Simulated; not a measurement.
**Magnetic state of GaFe3N from several starts**

Does GaFe3N prefer parallel or opposed moments?

Method: PBEsol; plane-wave spin-polarised DFT, collinear, default PAW files, self-consistent single point.

## Step 1: Set-up

It takes space group Pm-3m (No. 221, cubic). The conventional cell has a = 3.729 Å, b = 3.729 Å, c = 3.729 Å, α = 90.00°, β = 90.00°, γ = 90.00°. Nearest to Ga lie 12 Fe at 2.64 Å. Nearest to Fe lie 2 N at 1.86 Å. Nearest to N lie 6 Fe at 1.86 Å. Farther neighbours and most contacts between anions are not listed.

## Step 2: Run 1 (ferro +++)

The first start has every moment pointing the same way.

The input, input.yaml:

```yaml
crystal:
  lattice:
    - [3.728742, 0.0, 0.0]
    - [0.0, 3.728742, 0.0]
    - [0.0, 0.0, 3.728742]
  atoms:
    - { symbol: Ga, position: [0.5, 0.5, 0.5] }
    - { symbol: Fe, position: [0.5, 0.0, 0.0], spin: 2.8 }
    - { symbol: Fe, position: [0.0, 0.5, 0.0], spin: 2.8 }
    - { symbol: Fe, position: [0.0, 0.0, 0.5], spin: 2.8 }
    - { symbol: "N", position: [0.0, 0.0, 0.0] }
magnetization:
  spin_polarized: true
kpoints:
  mp_grid: { grid: [10, 10, 10] }
hamiltonian:
  xc: pbesol
scf:
  occupations: { method: fermi_dirac, width: 0.15 }
  lower_state_search: "off"
checkpoint:
  write: ground.run
  compress: false
  write_wavefunctions: false
  write_every: 100000
```

Started as:

```sh
dft run input.yaml --threads 4 --pin off --max-ram 8192MiB --backend cpu --events-out ev --progress --plain --runs-dir out
```

Numbers of over 12 decimals in the logs are rounded to 6 here.

Output:

```text
band count auto-derived: 46 (N_el = 66.0; filled up to band 33; 45 by the electrons, moments and atoms)
Engine: dft, aarch64-unknown-linux-gnu
Pseudopotentials: kind: paw
Pseudopotential: Ga, paw, valence charge 13, recommended cutoff 420 eV (normal), Ga.paw
Pseudopotential: Fe, paw, valence charge 16, recommended cutoff 420 eV (normal), Fe.paw
Pseudopotential: N, paw, valence charge 5, recommended cutoff 420 eV (normal), N.paw
Functional definition: PBEsol
  exchange = pbesol_x
  correlation = pbesol_c
Crystal: 5 atoms, lattice volume = 51.843 Å³
Basis set: ecut = 420 eV, 1021 PW (Γ)
Bands: 46, of which v1, the nominal top of the filled ones, is band 33 counted from 1 (32 counted from 0)
Symmetry: 48 space group operations
Space group: Pm-3m (ITA 221), of the structure as read, at distance tolerance 3.7e-5 Å
Magnetic group: BNS 221.92 (UNI 1594), of the structure as read, at distance tolerance 3.7e-5 Å
k-points: 56 of 1000
Non-local potential: Ga, projectors of the file, l = 0: 2, l = 1: 2, l = 2: 3, l = 3: 1
Non-local potential: Fe, projectors of the file, l = 0: 3, l = 1: 2, l = 2: 3, l = 3: 1
Non-local potential: N, projectors of the file, l = 0: 2, l = 1: 2, l = 2: 1
PAW form: soft (Blöchl's): semilocal exchange-correlation on the pseudo side does not see the compensation charge
PAW frozen core: Ga, regenerated for the run's functional, and the local potential with it (the file was generated under x = pbe(κ = 0.804, μ = 0.219515), c = pbe(β = 0.066725))
PAW frozen core: Fe, regenerated for the run's functional, and the local potential with it (the file was generated under x = pbe(κ = 0.804, μ = 0.219515), c = pbe(β = 0.066725))
PAW frozen core: N, regenerated for the run's functional, and the local potential with it (the file was generated under x = pbe(κ = 0.804, μ = 0.219515), c = pbe(β = 0.066725))
PAW one-centre angular grid: Ga, 590 points (default); XC on 64 Gauss nodes
PAW one-centre angular grid: Fe, 590 points (default); XC on 64 Gauss nodes
PAW one-centre angular grid: N, 110 points (default); XC on 64 Gauss nodes
Initial density: superposition of atomic densities (chi_scale 0.1, normalization cell, long waves kept (reshape's long-wave potential 0.01 eV rms))
Starting moments: Σ|m| = 8.4 μB on 3 of 5 sites
Initial wavefunctions: pseudopotential atomic-orbital guess
Functional: x = pbesol(κ = 0.804, μ = 0.123457), c = pbesol(β = 0.046)
SCF iter   1: F=—  HF=-17469.553895 eV  |F-HF|=—  |Δ(HF+E_count)|=         —  Δρ=8.44e-2 (↑4.85e-2 ↓8.44e-2)  dr2=2.33e0  dr2_m=1.65e0  M=5.651 μB ∫|m|=6.065 μB  β_m=0.30  ethr=3.10e-3  ⟨swp⟩=5.4  Hψ=17122  notcnv=0  defer=23
preconditioner: auto → Kerker (q_TF=auto, 2.840 Å⁻¹)  [metal: Δε(μ)=0.009 eV  Ē_g=12.367 eV  σ=0.150 eV  W_gap=0.02  n_scr=18 (ndim 8)  ℏωp=33.4 eV  f_vac=0.000  D(μ)=4.32/eV (n_scr^D=56)]
spin=Collinear: Kerker preconditioning applied to the charge; magnetization (m = ρ↑ − ρ↓) channel mixes plain (no charge-response kernel on spin).
SCF iter   2: F=—  HF=-17469.413402 eV  |F-HF|=—  |Δ(HF+E_count)|=   1.40e-1  Δρ=5.33e-2 (↑5.33e-2 ↓4.61e-2)  dr2=4.10e-1  dr2_m=1.03e0  M=5.529 μB ∫|m|=5.980 μB  β_m=0.30  ethr=3.10e-3  ⟨swp⟩=2.2  Hψ=7487  notcnv=0  defer=225
SCF iter   3: F=—  HF=-17469.533916 eV  |F-HF|=—  |Δ(HF+E_count)|=   1.21e-1  Δρ=4.44e-2 (↑4.44e-2 ↓3.56e-2)  dr2=1.96e-1  dr2_m=6.95e-1  M=5.357 μB ∫|m|=5.837 μB  β_m=0.30  ethr=6.21e-4  ⟨swp⟩=1.9  Hψ=5270  notcnv=0  defer=225
SCF iter   4: F=—  HF=-17469.591974 eV  |F-HF|=—  |Δ(HF+E_count)|=   5.81e-2  Δρ=3.19e-2 (↑3.19e-2 ↓3.00e-2)  dr2=1.53e-2  dr2_m=4.50e-1  M=5.219 μB ∫|m|=5.723 μB  β_m=0.30  ethr=2.97e-4  ⟨swp⟩=2.0  Hψ=7755  notcnv=0  defer=225
SCF iter   5: F=—  HF=-17469.653748 eV  |F-HF|=—  |Δ(HF+E_count)|=   6.18e-2  Δρ=2.64e-2 (↑2.57e-2 ↓2.64e-2)  dr2=3.99e-3  dr2_m=3.20e-1  M=5.082 μB ∫|m|=5.596 μB  β_m=0.30  ethr=2.32e-5  ⟨swp⟩=2.8  Hψ=8579  notcnv=0  defer=211
SCF iter   6: F=—  HF=-17469.694123 eV  |F-HF|=—  |Δ(HF+E_count)|=   4.04e-2  Δρ=2.24e-2 (↑2.20e-2 ↓2.24e-2)  dr2=4.96e-4  dr2_m=2.34e-1  M=4.962 μB ∫|m|=5.481 μB  β_m=0.30  ethr=6.05e-6  ⟨swp⟩=2.0  Hψ=7902  notcnv=0  defer=210
SCF iter   7: F=—  HF=-17469.721948 eV  |F-HF|=—  |Δ(HF+E_count)|=   2.78e-2  Δρ=1.97e-2 (↑1.91e-2 ↓1.97e-2)  dr2=6.67e-4  dr2_m=1.78e-1  M=4.853 μB ∫|m|=5.372 μB  β_m=0.30  ethr=7.51e-7  ⟨swp⟩=2.0  Hψ=8825  notcnv=0  defer=210
SCF iter   8: F=—  HF=-17469.741054 eV  |F-HF|=—  |Δ(HF+E_count)|=   1.91e-2  Δρ=1.73e-2 (↑1.68e-2 ↓1.73e-2)  dr2=9.52e-4  dr2_m=1.38e-1  M=4.753 μB ∫|m|=5.271 μB  β_m=0.30  ethr=7.51e-7  ⟨swp⟩=2.0  Hψ=8489  notcnv=0  defer=207
SCF iter   9: F=—  HF=-17469.754796 eV  |F-HF|=—  |Δ(HF+E_count)|=   1.37e-2  Δρ=1.54e-2 (↑1.50e-2 ↓1.54e-2)  dr2=1.27e-3  dr2_m=1.10e-1  M=4.662 μB ∫|m|=5.177 μB  β_m=0.30  ethr=7.51e-7  ⟨swp⟩=2.0  Hψ=8396  notcnv=0  defer=207
Mixer restart at iter 9: flushing history
spin-set hold released at iteration 9 (site moments contracting): the magnetisation degrees of freedom join the quasi-Newton model from the next iteration; the mixer history was flushed
[...]
SCF iter  12: F=—  HF=-17469.807737 eV  |F-HF|=—  |Δ(HF+E_count)|=   1.88e-2  Δρ=5.42e-3 (↑5.42e-3 ↓2.74e-3)  dr2=4.97e-3  dr2_m=6.78e-3  M=3.854 μB ∫|m|=4.296 μB  β_m=0.66  ethr=7.51e-7  ⟨swp⟩=2.6  Hψ=10069  notcnv=0  defer=208
SCF iter  13: F=—  HF=-17469.810944 eV  |F-HF|=—  |Δ(HF+E_count)|=   3.21e-3  Δρ=3.28e-3 (↑1.61e-3 ↓3.28e-3)  dr2=1.33e-3  dr2_m=2.57e-3  M=3.648 μB ∫|m|=4.069 μB  β_m=0.62  ethr=7.51e-7  ⟨swp⟩=2.5  Hψ=10074  notcnv=0  defer=209
SCF iter  14: F=—  HF=-17469.814774 eV  |F-HF|=—  |Δ(HF+E_count)|=   3.83e-3  Δρ=7.88e-4 (↑6.11e-4 ↓7.88e-4)  dr2=1.88e-4  dr2_m=1.43e-4  M=3.229 μB ∫|m|=3.603 μB  β_m=0.86  ethr=7.51e-7  ⟨swp⟩=2.8  Hψ=9816  notcnv=0  defer=207
SCF iter  15: F=—  HF=-17469.814965 eV  |F-HF|=—  |Δ(HF+E_count)|=   1.91e-4  Δρ=4.87e-4 (↑2.75e-4 ↓4.87e-4)  dr2=9.94e-5  dr2_m=2.86e-5  M=3.208 μB ∫|m|=3.585 μB  β_m=0.79  ethr=2.85e-7  ⟨swp⟩=2.5  Hψ=7705  notcnv=0  defer=203
SCF iter  16: F=—  HF=-17469.814930 eV  |F-HF|=—  |Δ(HF+E_count)|=   3.48e-5  Δρ=1.90e-4 (↑1.54e-4 ↓1.90e-4)  dr2=1.80e-5  dr2_m=7.56e-6  M=3.174 μB ∫|m|=3.549 μB  β_m=0.79  ethr=1.51e-7  ⟨swp⟩=2.7  Hψ=8017  notcnv=0  defer=203
SCF iter  17: F=—  HF=-17469.814928 eV  |F-HF|=—  |Δ(HF+E_count)|=   1.73e-6  Δρ=6.32e-5 (↑4.41e-5 ↓6.32e-5)  dr2=1.54e-6  dr2_m=9.42e-7  M=3.165 μB ∫|m|=3.541 μB  β_m=0.84  ethr=2.73e-8  ⟨swp⟩=2.1  Hψ=7417  notcnv=0  defer=203
SCF iter  18: F=—  HF=-17469.814929 eV  |F-HF|=—  |Δ(HF+E_count)|=   8.51e-7  Δρ=1.86e-5 (↑1.86e-5 ↓1.57e-5)  dr2=3.13e-7  dr2_m=6.18e-8  M=3.163 μB ∫|m|=3.539 μB  β_m=0.92  ethr=2.33e-9  ⟨swp⟩=2.5  Hψ=8428  notcnv=0  defer=203
iter 19 met the thresholds in force, and the SCF goes on: an eigenvalue changes by 0.86 meV, over its tolerance of 0.50 meV (output.eigenvalues, Limitations)
SCF iter  19: F=-17469.814929 eV  HF=-17469.814929 eV  |F-HF|=7.50e-8  |Δ(HF+E_count)|=   6.17e-8  Δρ=8.45e-6 (↑8.45e-6 ↓4.78e-6)  dr2=6.87e-8  dr2_m=3.26e-9  M=3.162 μB ∫|m|=3.537 μB  β_m=0.89  ethr=1.52e-10  ⟨swp⟩=1.3  Hψ=12887  notcnv=0
SCF iter  20: F=-17469.814929 eV  HF=-17469.814929 eV  |F-HF|=1.73e-9  |Δ(HF+E_count)|=   1.18e-8  Δρ=1.89e-6 (↑1.89e-6 ↓1.52e-6)  dr2=2.68e-9  dr2_m=2.27e-10  M=3.161 μB ∫|m|=3.537 μB  ethr=1.04e-10  ⟨swp⟩=1.0  Hψ=13707  notcnv=0
SCF 1 converged in 20 iterations: F = -17469.814929 eV  dr2 = 2.68e-9
  greatest PAW one-centre occupation: 1.002 electrons in one spin orbital (limit 2), on the Fe atom at site 2 (counted from 0), in its partial waves of l = 1
SCF converged after 20 iterations
an eigenvalue changed by more than its tolerance at an iteration that met the thresholds in force, so the SCF went on 1 time: the last check found none over its tolerance
Magnetization: 3.1614 μB (34.5807 up, 31.4193 down)
Absolute magnetization: 3.5329 μB (∫|ρ↑−ρ↓|, with the PAW one-centre terms)
Spin contamination: 0.0392 ħ² per cell (⟨S²⟩ above its minimum at these occupations)
Per-site moments (μB) at R_I (Å): [(-0.071043, 1.087605), (1.010442, 0.7690530375), (1.010442, 0.7690530375), (1.010442, 0.7690530375), (-0.021745, 0.7690530375)]
Free energy (F): -17469.814929 eV
Harris-Foulkes:  -17469.814929 eV  (|F-HF|=1.73e-9)
Internal energy: -17469.390857 eV  (E = F + TS)
E sigma→0 (E₀):  -17469.602893 eV
Entropy (-TS):   -0.424072 eV (-84.814 meV/atom)
Fermi energy:    17.789247 eV
--- Per-component energies (eV) ---
  E_band       = -588.454863
  E_kinetic    = 1312.544904
  E_local      = -8208.353869  (includes V_loc(G=0)·N_el)
  E_nonlocal   = 1129.409120
  E_hartree    = 3545.681860
  E_xc         = -482.695175
  E_vxc        = -592.980197  (∫ρ·V_xc dr)
  E_paw        = -6075.430600  (= ΣΔE_a)
  E_vpaw       = -1320.434545  (= ΣTr[D̂ρ^β])
  E_aug_tail   = 0.001577  (compensation charges beyond the density's cutoff)
  E_ewald      = -8691.977355
  E_core_change = 1.428682  (= ΣΔE_core)
  E_smearing   = -0.424072  (= −TS)
  E_closure    = -0.000000  (closes the sum)
  Σ components = -17469.814929   (vs F -17469.814929, Δ=0.00e0)
```

Elapsed: 8.2 s, on 4 threads of Arm Neoverse V2, shared host; peak memory 0.49 GiB; 29 s of CPU time.

Site moment by atom:

```
atom  site moment (μB)
 Ga1             -0.07
 Fe2              1.01
 Fe3              1.01
 Fe4              1.01
  N5             -0.02
```

The run ends ferromagnetic, with moments up to 1.01 μB.

## Step 3: Order 2, typed as ferri ++−

Opposed moments come next; the k mesh has the same density, so that energies compare.

input.yaml: that of step 2 with these lines changed.

```diff
@@ -9,3 +9,3 @@
     - { symbol: Fe, position: [0.0, 0.5, 0.0], spin: 2.8 }
-    - { symbol: Fe, position: [0.0, 0.0, 0.5], spin: 2.8 }
+    - { symbol: Fe, position: [0.0, 0.0, 0.5], spin: -2.8 }
     - { symbol: "N", position: [0.0, 0.0, 0.0] }
```

Output:

```text
[...]
Crystal: 5 atoms, lattice volume = 51.843 Å³
Basis set: ecut = 420 eV, 1021 PW (Γ)
Bands: 46, of which v1, the nominal top of the filled ones, is band 33 counted from 1 (32 counted from 0)
Symmetry: 16 space group operations
[...]
k-points: 126 of 1000
[...]
Starting moments: Σ|m| = 8.4 μB on 3 of 5 sites
[...]
SCF iter   1: F=—  HF=-17469.664920 eV  |F-HF|=—  |Δ(HF+E_count)|=         —  Δρ=7.28e-2 (↑6.85e-2 ↓7.28e-2)  dr2=2.21e0  dr2_m=1.69e0  M=2.072 μB ∫|m|=6.044 μB  β_m=0.30  ethr=3.10e-3  ⟨swp⟩=5.2  Hψ=38563  notcnv=0  defer=147
[...]
SCF iter  51: F=—  HF=-17469.799475 eV  |F-HF|=—  |Δ(HF+E_count)|=   1.01e-3  Δρ=1.70e-3 (↑9.07e-4 ↓1.70e-3)  dr2=2.73e-3  dr2_m=2.51e-4  M=1.772 μB ∫|m|=2.559 μB  ethr=7.86e-8  ⟨swp⟩=1.0  Hψ=36088  notcnv=0
[...]
iteration 51: the SCF's residuals had fallen too slowly under its mixing. It goes on by minimising its free energy, and can end on another state than longer mixing would; under `scf.algorithm: density_mixing` no SCF does so, but by `scf.convergence.dm_fallback`
SCF iter  52: F=—  HF=-17469.799561 eV  |F-HF|=—  |Δ(HF+E_count)|=   8.59e-5  Δρ=1.00e-3 (↑9.85e-4 ↓1.00e-3)  dr2=7.17e-4  dr2_m=2.21e-4  M=1.783 μB ∫|m|=2.547 μB  ethr=7.86e-8  ⟨swp⟩=5.4  Hψ=70366  notcnv=0
[...]
SCF iter  57: F=-17469.814929 eV  HF=-17469.814929 eV  |F-HF|=2.50e-8  |Δ(HF+E_count)|=  5.09e-11  Δρ=5.24e-6 (↑4.34e-6 ↓5.24e-6)  dr2=2.31e-8  dr2_m=4.86e-9  M=3.160 μB ∫|m|=3.536 μB  ethr=3.47e-11  ⟨swp⟩=2.2  Hψ=42082  notcnv=0
SCF 1 converged in 57 iterations: F = -17469.814929 eV  dr2 = 2.31e-8
[...]
SCF converged after 57 iterations
Stability not told: the lowest value that the SCF's own minimisation read on its close, 1.0e-1 (residual 8.1e-5), is positive but too near zero to vouch for directions that it does not look along: no lower mode is shown, and none is ruled out
Magnetization: 3.1603 μB (34.5802 up, 31.4198 down)
Absolute magnetization: 3.5317 μB (∫|ρ↑−ρ↓|, with the PAW one-centre terms)
[...]
Per-site moments (μB) at R_I (Å): [(-0.071020, 1.087605), (1.010111, 0.7690530375), (1.010111, 0.7690530375), (1.010050, 0.7690530375), (-0.021750, 0.7690530375)]
Free energy (F): -17469.814929 eV
[...]
Internal energy: -17469.390825 eV  (E = F + TS)
E sigma→0 (E₀):  -17469.602877 eV
Entropy (-TS):   -0.424104 eV (-84.821 meV/atom)
Fermi energy:    17.789229 eV
[...]
--- Band table (eV; the first three rows and the last of 252) ---
  k-point 0 ↑: bands = [... 29 lower, 16.4057, 16.5749, 16.5749, 17.5656, 17.5656, 17.5656, 17.7056, 19.8534, ... 9 higher]
  k-point 1 ↑: bands = [... 29 lower, 16.3783, 16.5666, 16.5755, 17.5582, 17.5582, 17.5658, 17.6544, 19.4636, ... 9 higher]
  k-point 2 ↑: bands = [... 29 lower, 16.3045, 16.3814, 16.5753, 17.5051, 17.5419, 17.5419, 17.5661, 19.3505, ... 9 higher]
  k-point 125 ↓: bands = [... 29 lower, 16.5489, 16.5489, 18.0461, 18.0461, 18.7285, 18.7285, 18.7285, 20.2264, ... 9 higher]
```

Elapsed: 2 min, on 4 threads; peak memory 2.1 GiB; 7.9 min of CPU time.

Site moment by atom:

```csv
atom,site moment (μB)
Ga1,-0.07
Fe2,1.01
Fe3,1.01
Fe4,1.01
N5,-0.02
```

The run ends ferromagnetic, with moments up to 1.01 μB; some typed moments turned over.

## Step 4: Order 3, typed as antiferro q=(0,0,1/2) +−−++−

Wavevectors q are in fractions of the reciprocal vectors of the first cell as typed.

This order needs a doubled cell of 10 atoms.

input.yaml, the sections that differ from step 3:

```yaml
crystal:
  lattice:
    - [3.728742, 0.0, 0.0]
    - [0.0, 3.728742, 0.0]
    - [0.0, 0.0, 7.457484]
  atoms:
    - { symbol: Ga, position: [0.5, 0.5, 0.25] }
    - { symbol: Ga, position: [0.5, 0.5, 0.75] }
    - { symbol: Fe, position: [0.5, 0.0, 0.0], spin: 2.8 }
    - { symbol: Fe, position: [0.5, 0.0, 0.5], spin: -2.8 }
    - { symbol: Fe, position: [0.0, 0.5, 0.0], spin: -2.8 }
    - { symbol: Fe, position: [0.0, 0.5, 0.5], spin: 2.8 }
    - { symbol: Fe, position: [0.0, 0.0, 0.25], spin: 2.8 }
    - { symbol: Fe, position: [0.0, 0.0, 0.75], spin: -2.8 }
    - { symbol: "N", position: [0.0, 0.0, 0.0] }
    - { symbol: "N", position: [0.0, 0.0, 0.5] }
kpoints:
  mp_grid: { grid: [10, 10, 5] }
# magnetization, hamiltonian, scf, checkpoint: as in step 3
```

Output:

```text
[...]
Crystal: 10 atoms, lattice volume = 103.685 Å³
Basis set: ecut = 420 eV, 2041 PW (Γ)
Bands: 91, of which v1, the nominal top of the filled ones, is band 66 counted from 1 (65 counted from 0)
Symmetry: 8 space group operations
[...]
k-points: 63 of 500 (time reversal used)
[...]
Starting moments: Σ|m| = 16.8 μB on 6 of 10 sites
[...]
Free energy (F): -34939.621617 eV
[...]
Internal energy: -34938.807422 eV  (E = F + TS)
E sigma→0 (E₀):  -34939.214519 eV
Entropy (-TS):   -0.814195 eV (-81.420 meV/atom)
Fermi energy:    17.727225 eV
[...]
[key lines of the parts left out:]
SCF converged after 30 iterations
Magnetization: 0.0000 μB (66.0000 up, 66.0000 down)
```

Elapsed: 45 s, on 4 threads; peak memory 0.96 GiB.

Site moment by atom:

```csv
atom,site moment (μB)
Ga1,-0.02
Ga2,0.02
Fe3,0.47
Fe4,-0.47
Fe5,-0.47
Fe6,0.47
Fe7,1.07
Fe8,-1.07
N9,0.00
N10,0.00
```

The run ends antiferromagnetic, with moments up to 1.07 μB, 0.824 meV an atom above the first run in free energy.

## Step 5: Run 4 (antiferro q=(0,0,1/2) +−+−+−)

A self-consistent run from these starting moments shows which magnetic state they lead to.

The cell is doubled to 10 atoms to hold this order.

input.yaml: that of step 4 with these lines changed.

```diff
@@ -10,4 +10,4 @@
     - { symbol: Fe, position: [0.5, 0.0, 0.5], spin: -2.8 }
-    - { symbol: Fe, position: [0.0, 0.5, 0.0], spin: -2.8 }
-    - { symbol: Fe, position: [0.0, 0.5, 0.5], spin: 2.8 }
+    - { symbol: Fe, position: [0.0, 0.5, 0.0], spin: 2.8 }
+    - { symbol: Fe, position: [0.0, 0.5, 0.5], spin: -2.8 }
     - { symbol: Fe, position: [0.0, 0.0, 0.25], spin: 2.8 }
```

Output:

```text
[...]
Crystal: 10 atoms, lattice volume = 103.685 Å³
Basis set: ecut = 420 eV, 2041 PW (Γ)
Bands: 91, of which v1, the nominal top of the filled ones, is band 66 counted from 1 (65 counted from 0)
Symmetry: 8 space group operations
[...]
k-points: 63 of 500 (time reversal used)
[...]
Starting moments: Σ|m| = 16.8 μB on 6 of 10 sites
[...]
Free energy (F): -34939.634603 eV
[...]
Internal energy: -34938.802040 eV  (E = F + TS)
E sigma→0 (E₀):  -34939.218321 eV
Entropy (-TS):   -0.832563 eV (-83.256 meV/atom)
Fermi energy:    17.751886 eV
[...]
[key lines of the parts left out:]
SCF converged after 30 iterations
Magnetization: 0.0000 μB (66.0000 up, 66.0000 down)
```

Wall time 43 s (4 threads); peak memory 0.96 GiB.

The run ends antiferromagnetic, with moments up to 0.961 μB, 0.474 meV an atom below the first run in free energy.

## Step 6: The states side by side

Lowest of the starts tried; no proof of the ground state; «order kept» is no where a typed moment turned over or fell under 0.15 μB. Ranking, by row:

```csv
typed order,final state,order kept,energy over the lowest (meV an atom),energy (meV a magnetic atom),largest moment (μB),net moment (μB a cell),atoms
"antiferro q=(0,0,1/2) +-+-+-",antiferromagnetic,yes,0,0,0.961,0,10
ferro +++,ferromagnetic,yes,0.474,0.791,1.01,3.161,5
ferri ++-,ferromagnetic,no,0.474,0.791,1.01,3.16,5
"antiferro q=(0,0,1/2) +--++-",antiferromagnetic,yes,1.299,2.164,1.07,0,10
```

## Step 7: Outcome

* lowest state found: antiferromagnetic (typed antiferro q=(0,0,1/2) +−+−+−)
* largest site moment in that state: 0.961 μB
* net moment a cell in that state: 0 μB
* next state: ferromagnetic, 0.791 meV a magnetic atom higher

In words: Of the runs that finished, the antiferromagnetic state from the start «antiferro q=(0,0,1/2) +−+−+−» lies lowest, with moments up to 0.961 μB, 0.79 meV a magnetic atom below the next, a ferromagnetic state. The two lowest states lie so close that the mesh, the functional or spin–orbit coupling could swap them. 1 of 4 starts lost or turned typed moments, so their energies belong to the state reached, not the one typed. These are free energies at a smearing of 0.15 eV.

**Limits.** Only free energies at a smearing of 0.15 eV are compared; with states at the Fermi level the differences shift at zero width. Only the starts of this study were tried; further patterns, canted and longer-period orders are not in the ranking. The cell is a computed entry of a database, at its computed volume; whether it is the phase that this substance takes at low temperature was not checked, so the results belong to this structure alone. The program's own search for lower states was off in the run that this rests on.

[Logs and program files are shortened in this print: banners, set-up blocks, solver, clock and traceback lines can be left out without a mark of their own.]

[Logs are printed without paths, hosts, clocks, repeated set-up lines and the standing remarks that a program may print on its own settings, such as how far it seeks lower states.]

[Hosts, paths, dates, database ids (printed as entryN), source tags and the programs' standing remarks are cut or masked in the printed files.]

[Where a cell is said to come from a database of computed structures, the database is the Materials Project.]
